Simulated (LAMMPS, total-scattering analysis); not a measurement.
## 31SiO2-58GeO2-4Fe2O3-4K2O-3Na2O (mol %): run and scatter

Aim: the structure of 31SiO2-58GeO2-4Fe2O3-4K2O-3Na2O (mol %) at 300 K, and the X-ray and neutron patterns it would give.

Method: classical molecular dynamics (LAMMPS) with the Morse and Coulomb pair potential with partial charges (Pedone, Malavasi, Menziani, Cormack and Segre, J. Phys. Chem. B 110, 11780 (2006)). Composition: Si 10.2, Ge 19.0, Fe 2.7, K 2.3, Na 1.7, O 64.2 atom %; 601 atoms.

## The run

The step of 2 fs has to resolve the fastest vibration, that of the lightest atoms and stiffest bonds. The random start is relaxed with capped moves and melted at fixed volume, so that it is forgotten as far as a few ps allow. The hottest part of the cooling also runs at fixed volume, because an open network can foam at zero pressure; below that the barostat finds the density. Long-range Coulomb forces go by PPPM, as in the potential's fit.

in.lmp:

```
# melt and quench of 31SiO2-58GeO2-4Fe2O3-4K2O-3Na2O (mol %)
units metal
atom_style charge
boundary p p p
region box block 0 21.0676 0 21.0676 0 21.0676
create_box 6 box
mass 1 28.0850   # Si
mass 2 72.6300   # Ge
mass 3 55.8450   # Fe
mass 4 39.0983   # K
mass 5 22.9898   # Na
mass 6 15.9990   # O
create_atoms 1 random 61 5274 NULL overlap 1.5 maxtry 2000
create_atoms 2 random 114 5281 NULL overlap 1.5 maxtry 2000
create_atoms 3 random 16 5288 NULL overlap 1.5 maxtry 2000
create_atoms 4 random 14 5295 NULL overlap 1.5 maxtry 2000
create_atoms 5 random 10 5302 NULL overlap 1.5 maxtry 2000
create_atoms 6 random 386 5309 NULL overlap 1.5 maxtry 2000
pair_style hybrid/overlay pedone 5.5 coul/long 8.0
pair_coeff * * coul/long
pair_coeff 1 6 pedone 0.340554 2.006700 2.100000 1   # Si-O
pair_coeff 2 6 pedone 0.158118 2.294230 2.261313 5   # Ge-O
pair_coeff 3 6 pedone 0.418981 1.620376 2.382183 2   # Fe-O
pair_coeff 4 6 pedone 0.011612 2.062605 3.305308 5   # K-O
pair_coeff 5 6 pedone 0.023363 1.763867 3.006315 5   # Na-O
pair_coeff 6 6 pedone 0.042395 1.379316 3.618701 22   # O-O
set type 1 charge 2.4
set type 2 charge 2.4
set type 3 charge 1.8
set type 4 charge 0.6
set type 5 charge 0.6
set type 6 charge -1.2
kspace_style pppm 1.0e-4
neigh_modify delay 0 every 1 check yes
thermo_style custom step time temp pe press density
thermo_modify norm yes
timestep 0.002
thermo 100
minimize 1e-4 1e-4 200 2000
reset_timestep 0
velocity all create 3500 5275 mom yes dist gaussian
fix lim all nve/limit 0.05
fix lan all langevin 3500 3500 0.2 5276 zero yes
thermo 500
run 1000 post no
unfix lim
unfix lan
thermo 1333
fix md all nvt temp 3500 3500 0.2
run 4000 post no
unfix md
thermo 2166
fix md all nvt temp 3500 2200 0.2
run 4333 post no
unfix md
thermo 1266
fix md all npt temp 2200 300 0.2 iso 0 0 2
run 6333 post no
unfix md
thermo 1250
fix md all npt temp 300 300 0.2 iso 0 0 2
run 2500 post no
unfix md
print "== production at 300 K"
dump d all custom 200 s0.traj id type xu yu zu
dump_modify d sort id format float %.3f
thermo 100
fix md all npt temp 300 300 0.2 iso 0 0 2
run 4000 post no
unfix md
undump d
```

```console
$ lmp -in in.lmp -log none -nocite
```

```text
[a thinned log: between the lines shown up to 5 are left out unmarked, longer gaps are marked]
LAMMPS (22 Jul 2025 - Update 4)
Created orthogonal box = (0 0 0) to (21.0676 21.0676 21.0676)
Created 61 atoms
Created 114 atoms
Created 16 atoms
Created 14 atoms
Created 10 atoms
Created 386 atoms
PPPM initialization ...
  G vector (1/distance) = 0.38555095
  grid = 24 24 24
  estimated relative force accuracy = 5.0585974e-05
   Step          Time           Temp          PotEng         Press         Density
         0   0              0             -0.018525863    553495.88      3.1679946
       104   0.208          0             -15.64967      -23475.99       3.1679946
    -0.0185258627909033  -15.6483488095217  -15.6496703953128
       500   1              1959.3443     -15.545969     -7972.1268      3.1679946
      1333   2.666          2823.6526     -15.423505     -6697.0446      3.1679946
   Step          Time           Temp          PotEng         Press         Density
[... 9 lines left out ...]
     12660   25.32          1248.2778     -15.74617      -3788.0149      3.2890397
   Step          Time           Temp          PotEng         Press         Density
     18166   36.332         300.56115     -15.880406     -4724.9982      3.3614409
Loop time of 6.8156 s on 1 MPI rank(s) for 2500 steps with 601 atoms
== production at 300 K (one thermo line in eight is kept)
   Step          Time           Temp          PotEng         Press         Density
     18166   36.332         300.56115     -15.880405     -4724.7197      3.3614409
     18900   37.8           301.39389     -15.880036     -1955.2431      3.3641149
     19700   39.4           300.34875     -15.880503     -3813.0379      3.3567887
     20500   41             288.7829      -15.881779      2746.7807      3.375698
     21300   42.6           294.97355     -15.879966      760.71476      3.36505
     22100   44.2           316.40966     -15.881236     -5310.6992      3.3436513
Loop time of 10.7995 s on 1 MPI rank(s) for 4000 steps with 601 atoms
```

Run time: 69 s on 1 thread of AMD EPYC 9R14 (Zen 4), on a shared host, peak memory 0.1 GiB.

## Analysis

The totals are in Faber–Ziman form. Below 4 Å⁻¹ the partials are summed on the cell's own reciprocal vectors (from 0.30 Å⁻¹) and folded with a Gaussian of σ = 0.07 Å⁻¹; above it they are transforms of g(r) out to 10.3 Å, tapered over the last 40 %. X-rays take neutral-atom form factors, neutrons coherent lengths (Si 4.15071, Ge 8.185, Fe 9.45, K 3.67, Na 3.63, O 5.8037 fm). G(r) = 4πrρ₀[g(r) − 1] carries the resolution of a Lorch-windowed transform up to 20 Å⁻¹. The patterns are simulated, not measured. The potential has fixed partial charges and no three-body term, so angles and changes of cation coordination with composition are its weak points, and some glasses come out too dense. It is averaged over 20 frames.

```csv
T (K),state,density (g/cm³),first clear X-ray maximum (Å⁻¹),its height (X-ray),first clear neutron maximum (Å⁻¹),its height (neutron),Si–O (Å),O around Si,Ge–O (Å),O on one former (%),held,"D over the elements, rough (10⁻⁹ m²/s)"
300,rigid,3.375,1.98,1.48,1.75,1.24,1.61,4.00,1.73,14.6,pressure,-
```

neutron S(Q):

```
Q (Å⁻¹)  300 K
    0.8   0.23
    1.1   0.39
    1.4   0.62
    1.7   1.23
    2.0   1.06
    2.3   0.54
    2.6   0.60
    2.9   0.74
    3.2   0.77
    3.5   0.93
    3.8   0.95
    4.1   1.06
    4.4   1.25
    4.7   1.37
    5.0   1.36
    5.3   1.15
    5.6   0.91
    5.9   0.82
    6.2   0.78
    6.5   0.75
    6.8   0.78
    7.1   0.92
    7.4   1.12
    7.7   1.21
    8.0   1.16
    8.3   1.10
    8.6   1.05
    8.9   1.00
```

At 300 K the maxima of S(Q), Q in Å⁻¹ (height), are X-ray: 1.98 (1.48), 4.44 (1.58), 6.16 (1.07), 8.03 (1.21); neutron: 1.75 (1.24), 4.84 (1.39), 7.71 (1.21), 12.00 (1.09). Weak or low-Q maxima rest on few vectors and may or may not be a real pre-peak: neutron 0.53 (0.53). Its shells:

```csv
pair,first peak (Å),g there,first minimum (Å),g there,neighbours,X-ray weight (f = Z),neutron weight
Si–O,1.61,21.6,2.06,0.00,"4.0 O per Si, 0.6 Si per O",0.08,0.08
Ge–O,1.73,19.1,2.22,0.04,"4.1 O per Ge, 1.2 Ge per O",0.32,0.31
Fe–O,1.98,7.8,2.64,0.18,"5.2 O per Fe, 0.2 Fe per O",0.04,0.05
Na–O,2.27,2.7,2.92,0.60,"3.8 O per Na, 0.1 Na per O",0.01,0.01
O–O,2.71,3.8,3.62,0.63,8.6,0.14,0.37
K–O,2.89,2.2,4.02,0.83,"11.2 O per K, 0.4 K per O",0.02,0.02
K–Na,3.02,2.7,4.22,0.37,"0.4 Na per K, 0.5 K per Na",0.00,0.00
Si–Na,3.07,2.0,4.04,0.57,"0.3 Na per Si, 1.8 Si per Na",0.00,0.00
Si–Si,3.15,6.6,3.52,0.07,1.3,0.01,0.00
Si–Fe,3.23,4.5,3.90,0.03,"0.5 Fe per Si, 1.8 Si per Fe",0.01,0.01
```

Bonded neighbours (only these pairs count: cutoffs Si–O 2.06 Å, Ge–O 2.22 Å, Fe–O 2.64 Å, K–O 4.02 Å, Na–O 2.92 Å): Si: 4 100 %; Ge: 4 87 %, 5 13 %; Fe: 4 12 %, 5 55 %, 6 33 %; K: 7 3.6 %, 8 5.4 %, 9 5.4 %, 10 20 %, 11 25 %, 12 27 %, 13 5.4 %, 14 1.8 %, 15 5.4 %, 16 1.8 %; Na: 2 2.5 %, 3 30 %, 4 50 %, 5 10 %, 6 7.5 %. For K–O and Na–O g doesn't fall to zero at the cutoff, so those shares hang on where it is put. Bridging oxygens per network former of four or fewer bonds: Si: Q1 1.6 %, Q2 1.6 %, Q3 25 %, Q4 72 %; Ge: Q2 3.0 %, Q3 22 %, Q4 75 %. Oxygen by network formers bound (Si, B, P, Ge and Al count): one 15 %, two 85 %. O–Si–O peak at 106°, O–Ge–O peak at 106° and Ge–O–Ge peak at 146°. These counts come from 4 frames.

**Reading.** The first Si–O shell holds 4.0 O at 1.61 Å, and g falls to nearly zero behind it. The first Ge–O shell holds 4.1 O at 1.73 Å, and g falls to nearly zero behind it. Anions around each cation, with the position of the first peak: K 11.2 (K–O 2.89 Å, to 4.02 Å, a soft count), Na 3.8 (Na–O 2.27 Å, to 2.92 Å, a soft count), Fe 5.2 (Fe–O 1.98 Å, to 2.64 Å) and Ge 4.1 (Ge–O 1.73 Å, to 2.22 Å). The weights that differ most between the probes (X-ray, neutron): O–O 0.14 and 0.37, Ge–Ge 0.19 and 0.06 and Si–Ge 0.09 and 0.04. The first neutron maximum, at 1.75 Å⁻¹, has Q r₁ = 3.0, far below the 7.7 of dense packing: it marks order on a period of 3.6 Å, between structural units. The quench is many orders of magnitude faster than melt spinning, so the glass is little relaxed.

[Logs are printed without paths, hosts, clocks, repeated set-up lines and the standing remarks that a program may print on its own settings, such as how far it seeks lower states.]
